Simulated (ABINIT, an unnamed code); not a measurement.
# A GW run on AlAs (F-43m) in ABINIT, with inputs changed

What do changed inputs do to GW on AlAs (F-43m)?

Method: PBE and many-body steps on it, plane waves, in ABINIT 10.8.3.

## (1) The starting structure

Symmetry: F-43m, No. 216, cubic system. Conventional cell: a = 5.661 Å, b = 5.661 Å, c = 5.661 Å, α = 90.00°, β = 90.00°, γ = 90.00°. Nearest to Al lie 4 As at 2.45 Å. As has 4 Al at 2.45 Å nearest. Farther neighbours are not listed.

The cell and positions come from the Crystallography Open Database and are kept as given unless a step says otherwise.

## (2) Screening, 6×6×6 mesh, 179 bands, screening to 212.2 eV

This step: ABINIT 10.8.3; RPA screening on PBE, plane waves, norm-conserving pseudopotentials.

The RPA dielectric matrix is built and inverted for each q.

File run.abi:

```
acell 3*1.0 Angstrom
rprim 
  0.000000000000 2.830400000000 2.830400000000
  2.830400000000 0.000000000000 2.830400000000
  2.830400000000 2.830400000000 -0.000000000000
ntypat 2
znucl 13 33
natom 2
typat 1 2
xred 
  0.000000000000 0.000000000000 0.000000000000
  0.250000000000 0.250000000000 0.250000000000
pp_dirpath "pseudos"
pseudos "Al.upf, As.upf"
ecut 44
ngkpt 6 6 6
nshiftk 1
shiftk 0 0 0
kptopt 1
chksymbreak 0
istwfk *1
occopt 1
irdwfk 1
optdriver 3
nband 179
ecuteps 7.8
inclvkb 2
awtr 1
symchi 1
indata_prefix "in"
outdata_prefix "out"
tmpdata_prefix "tmp"
```

Command:

```bash
> OMP_NUM_THREADS=1 mpirun -n 4 abinit run.abi > log
```

Log:

```text
.Version 10.8.3 of ABINIT. v10.8.2 released Aug 2026.

 Symmetries : space group F-4 3 m (#216); Bravais cF (face-center cubic)
[... echo of the input left out ...]
== DATASET  1 ==================================================================
-   mpi_nproc: 4, omp_nthreads: 1 (-1 if OMP is not activated)

--- !DatasetInfo
iteration_state: {dtset: 1, }
dimensions: {natom: 2, nkpt: 16, mband: 179, nsppol: 1, nspinor: 1, nspden: 1, mpw: 4314, }
cutoff_energies: {ecut:  44.0, pawecutdg:  -1.0, }
electrons: {nelect:   2.60000000E+01, charge:   0.00000000E+00, occopt:   1.00000000E+00, tsmear:   1.00000000E-02, }

 SCREENING: Calculation of the susceptibility and dielectric matrices

 Based on a program developped by R.W. Godby, V. Olevano, G. Onida, and L. Reining.
 Incorporated in ABINIT by V. Olevano, G.-M. Rignanese, and M. Torrent.
.Using double precision arithmetic ; gwpc =  8

[... cell and pseudopotentials left out ...]
--------------------------------------------------------------------------------

 ==== K-mesh for the wavefunctions ====
 Number of points in the irreducible wedge :    16
[... list of points left out ...]
 Together with 24 symmetry operations and time-reversal symmetry
 yields   216 points in the full Brillouin Zone.

 ==== Q-mesh for the screening function ====
 Number of points in the irreducible wedge :    16
[... list of points left out ...]
 Together with 24 symmetry operations and time-reversal symmetry
 yields   216 points in the full Brillouin Zone.

 setmesh: FFT mesh size selected  =    32x   32x   32
          total number of points  =        32768

 vcoul_init : cutoff-mode = AUXILIARY_FUNCTION
 q-points for optical limit:   1
     1)      0.000010    0.000020    0.000030

- screening: taking advantage of time-reversal symmetry
- Maximum band index for partially occupied states nbvw = 13
- Remaining bands to be divided among processors   nbcw = 166
- Number of bands treated by each node ~41

 Number of electrons calculated from density =   26.0000; Expected =   26.0000
 average of density, n =  0.084958
 r_s =    1.4111
 omega_plasma =   28.1162 [eV]

 calculating chi0 at frequencies [eV] :
  1    0.000000E+00    0.000000E+00
  2    0.000000E+00    2.811624E+01

--------------------------------------------------------------------------------
  q-point number  1        q = ( 0.000000, 0.000000, 0.000000) [r.l.u.]
--------------------------------------------------------------------------------
[... chi0 elements left out ...]
 For q-point:  0.000010 0.000020 0.000030
  dielectric constant =  10.1390
  dielectric constant without local fields =  11.5102

  Average fulfillment of the sum rule on Im[epsilon] for q-point    1 :     53.47  [%]
[... wings left out ...]
  q-point number  2        q = ( 0.166667, 0.000000, 0.000000) [r.l.u.]
--------------------------------------------------------------------------------
[... chi0 elements left out ...]
  Average fulfillment of the sum rule on Im[epsilon] for q-point    2 :     60.70  [%]

 [... 14 further q-points ...]
```

It took 8.5 min on 4 MPI ranks of Arm Neoverse V1, shared host; peak memory 2.5 GiB; 34 min of CPU time.

Numbers from this step:

```yaml
eps_infinity_with_local_fields_on_this_mesh_along_the_program_s_q_direction: 10.14
the_same_without_local_fields: 11.51
plasma_frequency: 28.12 eV
plane_waves_in_the_screening_matrix: 331
```

Local fields lower ε∞ by 12 %.

## (3) Base

The self-energy is evaluated for the states that the input lists, and the levels follow from it, in one-shot runs by the linearised quasiparticle equation.

This step: G0W0 on PBE, plane waves, norm-conserving pseudopotentials.

Edit run.abi of step 2 so:

```diff
@@ -23,8 +23,17 @@
 irdwfk 1
-optdriver 3
+optdriver 4
 nband 179
+gwcalctyp 0
+ecutsigx 44
+symsigma 1
+nkptgw 2
+kptgw 
+  0.0000000000 0.0000000000 0.0000000000
+  0.5000000000 0.5000000000 0.0000000000
+bdgw 
+  11 17
+  12 15
 ecuteps 7.8
-inclvkb 2
-awtr 1
-symchi 1
+irdscr 1
+ppmodel 1
 indata_prefix "in"
```

Log:

```text
.Version 10.8.3 of ABINIT. v10.8.2 released Aug 2026.

 Symmetries : space group F-4 3 m (#216); Bravais cF (face-center cubic)
[... echo of the input left out ...]
== DATASET  1 ==================================================================
-   mpi_nproc: 4, omp_nthreads: 1 (-1 if OMP is not activated)

--- !DatasetInfo
iteration_state: {dtset: 1, }
dimensions: {natom: 2, nkpt: 16, mband: 179, nsppol: 1, nspinor: 1, nspden: 1, mpw: 4314, }
cutoff_energies: {ecut:  44.0, pawecutdg:  -1.0, }
electrons: {nelect:   2.60000000E+01, charge:   0.00000000E+00, occopt:   1.00000000E+00, tsmear:   1.00000000E-02, }

 SIGMA: Calculation of the GW corrections

 Based on a program developped by R.W. Godby, V. Olevano, G. Onida, and L. Reining.
 Incorporated in ABINIT by V. Olevano, G.-M. Rignanese, and M. Torrent.
.Using double precision arithmetic ; gwpc =  8

[... cell and pseudopotentials left out ...]
--------------------------------------------------------------------------------

 ==== K-mesh for the wavefunctions ====
 Number of points in the irreducible wedge :    16
[... list of points left out ...]
 Together with 24 symmetry operations and time-reversal symmetry
 yields   216 points in the full Brillouin Zone.

 ==== Q-mesh for screening function ====
 Number of points in the irreducible wedge :    16
[... list of points left out ...]
 Together with 24 symmetry operations and time-reversal symmetry
 yields   216 points in the full Brillouin Zone.

 vcoul_init : cutoff-mode = AUXILIARY_FUNCTION
 q-points for optical limit:   1
     1)      0.000010    0.000020    0.000030
 setmesh: FFT mesh size selected  =    45x   45x   45
          total number of points  =        91125

 Number of electrons calculated from density =   26.0000; Expected =   26.0000
 average of density, n =  0.084958
 r_s =    1.4111
 omega_plasma =   28.1162 [eV]

 === KS Band Gaps ===
  >>>> For spin  1
   Minimum direct gap =   2.0442 [eV], located at k-point      :   0.0000  0.0000  0.0000
   Fundamental gap    =   1.4358 [eV], Top of valence bands at :   0.0000  0.0000  0.0000
                                       Bottom of conduction at :   0.5000  0.5000  0.0000
 SIGMA fundamental parameters:
 PLASMON POLE MODEL  1
 number of plane-waves for SigmaX                 4279
 number of plane-waves for SigmaC and W            331
 number of plane-waves for wavefunctions          4279
 number of bands                                   179
 number of independent spin polarizations            1
 number of spinorial components                      1
 number of k-points in IBZ                          16
 number of q-points in IBZ                          16
 number of symmetry operations                      24
 number of k-points in BZ                          216
 number of q-points in BZ                          216
 number of frequencies for dSigma/dE                 9
 frequency step for dSigma/dE [eV]                0.25
 number of omega for Sigma on real axis              0
 max omega for Sigma on real axis  [eV]           0.00
 zcut for avoiding poles [eV]                     0.10

 EPSILON^-1 parameters (SCR file):
 dimension of the eps^-1 matrix on file            331
 dimension of the eps^-1 matrix used               331
 number of plane-waves for wavefunctions          4279
 number of bands                                   179
 number of q-points in IBZ                          16
 number of frequencies                               2
 number of real frequencies                          1
 number of imag frequencies                          1

 matrix elements of self-energy operator (all in [eV])

 Perturbative Calculation

--- !SelfEnergy_ee
iteration_state: {dtset: 1, }
kpoint     : [   0.000,    0.000,    0.000, ]
spin       : 1
KS_gap     :    2.044
QP_gap     :    2.803
Delta_QP_KS:    0.759
data: !SigmaeeData |
     Band     E0 <VxcDFT>   SigX SigC(E0)      Z dSigC/dE  Sig(E)    E-E0       E
       11   4.434 -13.043 -14.842   0.937   0.784  -0.275 -13.719  -0.676   3.758
       12   4.434 -13.043 -14.842   0.937   0.784  -0.275 -13.719  -0.676   3.758
       13   4.434 -13.043 -14.842   0.937   0.784  -0.275 -13.719  -0.676   3.758
       14   6.478 -11.877  -7.948  -3.824   0.794  -0.259 -11.794   0.082   6.560
       15   8.727  -9.579  -5.167  -4.371   0.785  -0.275  -9.547   0.032   8.759
       16   8.727  -9.579  -5.167  -4.371   0.785  -0.275  -9.547   0.032   8.759
       17   8.727  -9.579  -5.167  -4.371   0.785  -0.275  -9.547   0.032   8.759

--- !SelfEnergy_ee
iteration_state: {dtset: 1, }
kpoint     : [   0.500,    0.500,    0.000, ]
spin       : 1
KS_gap     :    3.609
QP_gap     :    4.355
Delta_QP_KS:    0.746
data: !SigmaeeData |
     Band     E0 <VxcDFT>   SigX SigC(E0)      Z dSigC/dE  Sig(E)    E-E0       E
       12   2.260 -11.606 -14.375   1.656   0.771  -0.298 -12.464  -0.857   1.403
       13   2.260 -11.606 -14.375   1.656   0.771  -0.298 -12.464  -0.857   1.403
       14   5.870  -8.455  -4.893  -3.701   0.802  -0.247  -8.567  -0.112   5.758
       15   6.735  -9.162  -5.383  -3.774   0.799  -0.252  -9.158   0.004   6.738

== END DATASET(S) ==============================================================
================================================================================

 -outvars: echo values of variables after computation  --------
           etotal      0.0000000000E+00
            nband         179
             nkpt          16
          spgroup         216
 [... the other variables as echoed above ...]

 Calculation completed.
```

Elapsed: 59 s, on 4 MPI ranks; peak memory 2.5 GiB.

This step gave:

* G0W0 gap on the points computed: 2 eV
* starting gap on the mesh: 1.436 eV
* k of the valence top: 0, 0, 0
* k of the conduction bottom: 0.5, 0.5, 0
* Z at the valence top: 0.784
* Z at the conduction bottom: 0.802
* least direct G0W0 gap on the computed points: 2.802 eV

The gap on the mesh goes from 1.44 eV to 2.00 eV, a correction of +0.56 eV.

## (4) Scissors in G

Edit run.abi of step 3 so:

```diff
@@ -38,2 +38,3 @@
 ppmodel 1
+mbpt_sciss 0.5 eV
 indata_prefix "in"
```

Log:

```text
.Version 10.8.3 of ABINIT. v10.8.2 released Aug 2026.

 Symmetries : space group F-4 3 m (#216); Bravais cF (face-center cubic)
[... echo of the input left out ...]
== DATASET  1 ==================================================================
-   mpi_nproc: 4, omp_nthreads: 1 (-1 if OMP is not activated)

--- !DatasetInfo
iteration_state: {dtset: 1, }
dimensions: {natom: 2, nkpt: 16, mband: 179, nsppol: 1, nspinor: 1, nspden: 1, mpw: 4314, }
cutoff_energies: {ecut:  44.0, pawecutdg:  -1.0, }
electrons: {nelect:   2.60000000E+01, charge:   0.00000000E+00, occopt:   1.00000000E+00, tsmear:   1.00000000E-02, }

 SIGMA: Calculation of the GW corrections

 Based on a program developped by R.W. Godby, V. Olevano, G. Onida, and L. Reining.
 Incorporated in ABINIT by V. Olevano, G.-M. Rignanese, and M. Torrent.
.Using double precision arithmetic ; gwpc =  8

[... cell and pseudopotentials left out ...]
--------------------------------------------------------------------------------

 ==== K-mesh for the wavefunctions ====
 Number of points in the irreducible wedge :    16
[... list of points left out ...]
 Together with 24 symmetry operations and time-reversal symmetry
 yields   216 points in the full Brillouin Zone.

 ==== Q-mesh for screening function ====
 Number of points in the irreducible wedge :    16
[... list of points left out ...]
 Together with 24 symmetry operations and time-reversal symmetry
 yields   216 points in the full Brillouin Zone.

 vcoul_init : cutoff-mode = AUXILIARY_FUNCTION
 q-points for optical limit:   1
     1)      0.000010    0.000020    0.000030
 setmesh: FFT mesh size selected  =    45x   45x   45
          total number of points  =        91125

 Number of electrons calculated from density =   26.0000; Expected =   26.0000
[...]
max omega for Sigma on real axis  [eV]           0.00
 zcut for avoiding poles [eV]                     0.10
 scissor energy [eV]                              0.50

 EPSILON^-1 parameters (SCR file):
 dimension of the eps^-1 matrix on file            331
 dimension of the eps^-1 matrix used               331
 number of plane-waves for wavefunctions          4279
 number of bands                                   179
 number of q-points in IBZ                          16
 number of frequencies                               2
 number of real frequencies                          1
 number of imag frequencies                          1

 matrix elements of self-energy operator (all in [eV])

 Perturbative Calculation

--- !SelfEnergy_ee
iteration_state: {dtset: 1, }
kpoint     : [   0.000,    0.000,    0.000, ]
spin       : 1
KS_gap     :    2.044
QP_gap     :    2.857
Delta_QP_KS:    0.813
data: !SigmaeeData |
     Band     E0 <VxcDFT>   SigX SigC(E0)      Z dSigC/dE  Sig(E)    E-E0       E
       11   4.434 -13.043 -14.842   0.976   0.786  -0.273 -13.689  -0.646   3.787
       12   4.434 -13.043 -14.842   0.976   0.786  -0.273 -13.689  -0.646   3.787
       13   4.434 -13.043 -14.842   0.976   0.786  -0.273 -13.689  -0.646   3.787
[...]
--- !SelfEnergy_ee
iteration_state: {dtset: 1, }
kpoint     : [   0.500,    0.500,    0.000, ]
spin       : 1
KS_gap     :    3.609
QP_gap     :    4.413
Delta_QP_KS:    0.804
data: !SigmaeeData |
     Band     E0 <VxcDFT>   SigX SigC(E0)      Z dSigC/dE  Sig(E)    E-E0       E
[...]
14   5.870  -8.455  -4.893  -3.721   0.803  -0.246  -8.484  -0.029   5.841
       15   6.735  -9.162  -5.383  -3.795   0.800  -0.250  -9.074   0.087   6.822

== END DATASET(S) ==============================================================
================================================================================

 -outvars: echo values of variables after computation  --------
           etotal      0.0000000000E+00
            nband         179
             nkpt          16
          spgroup         216
 [... the other variables as echoed above ...]

 Calculation completed.
```

The job ended after 59 s (4 MPI ranks; peak memory 2.5 GiB).

This step gave:

| Property | Result |
| --- | --- |
| G0W0 gap on the points computed | 2.054 eV |
| starting gap on the mesh | 1.436 eV |
| k of the valence top | 0, 0, 0 |
| k of the conduction bottom | 0.5, 0.5, 0 |
| Z at the valence top | 0.786 |
| Z at the conduction bottom | 0.803 |
| least direct G0W0 gap on the computed points | 2.857 eV |

## (5) The runs together

Times are wall times on 4 MPI ranks of Arm Neoverse V1, shared host. The host was busy with other work, so they are no guide to cost. A run's time includes the screening step that it read.

| run | mesh | bands | screening cutoff (eV) | DFT gap (eV) | gap on the mesh (eV) | direct (eV) | ε∞ used | time |
| --- | --- | --- | --- | --- | --- | --- | --- | --- |
| base | 6×6×6 | 179 | 212.2 | 1.436 | 2.000 | 2.802 | 10.14 | 9.5 min |
| scissors in G | 6×6×6 | 179 | 212.2 | 1.436 | 2.054 | 2.857 | 10.14 | 9.5 min |

## (6) What came out

| Quantity | Value |
| --- | --- |
| base | 2.000 eV |
| scissors in G | 2.054 eV |
| known limits | not at the basis limit; no spin-orbit coupling |

Scissors in G: +0.054 eV against base (keys changed: mbpt_sciss). Bands and cutoff are finite, so the gap is not at the basis limit. The miss can reach some tenths of an eV and take either sign; the mesh is an error of its own. In the G0W0 runs levels were corrected at 2 k points alone, so a gap called «on the mesh» is the least over those, and an edge elsewhere would be missed. The many-body steps are scalar-relativistic: spin-orbit coupling is not in them.

[Paths, hosts, dates, memory and timing lines, banners, echoed tables and standing remarks are left out of the program output.]

[Logs are printed without paths, hosts, clocks, repeated set-up lines and the standing remarks that a program may print on its own settings, such as how far it seeks lower states.]

[Runs of the session that timed out or met a known fault of the program may be left out.]

[Hosts, paths, dates, database ids (printed as entryN), source tags and the programs' standing remarks are cut or masked in the printed files.]

[G0W0 gaps are taken among the corrected bands and points alone; a level outside them can change the order at an edge.]

[Where the unnamed code stands beside ABINIT at settings called matched, ABINIT's density can come from a denser mesh and the files from another edition; pairs whose starting gaps differed by over 0.03 eV were left out, so agreement reads better than it is.]
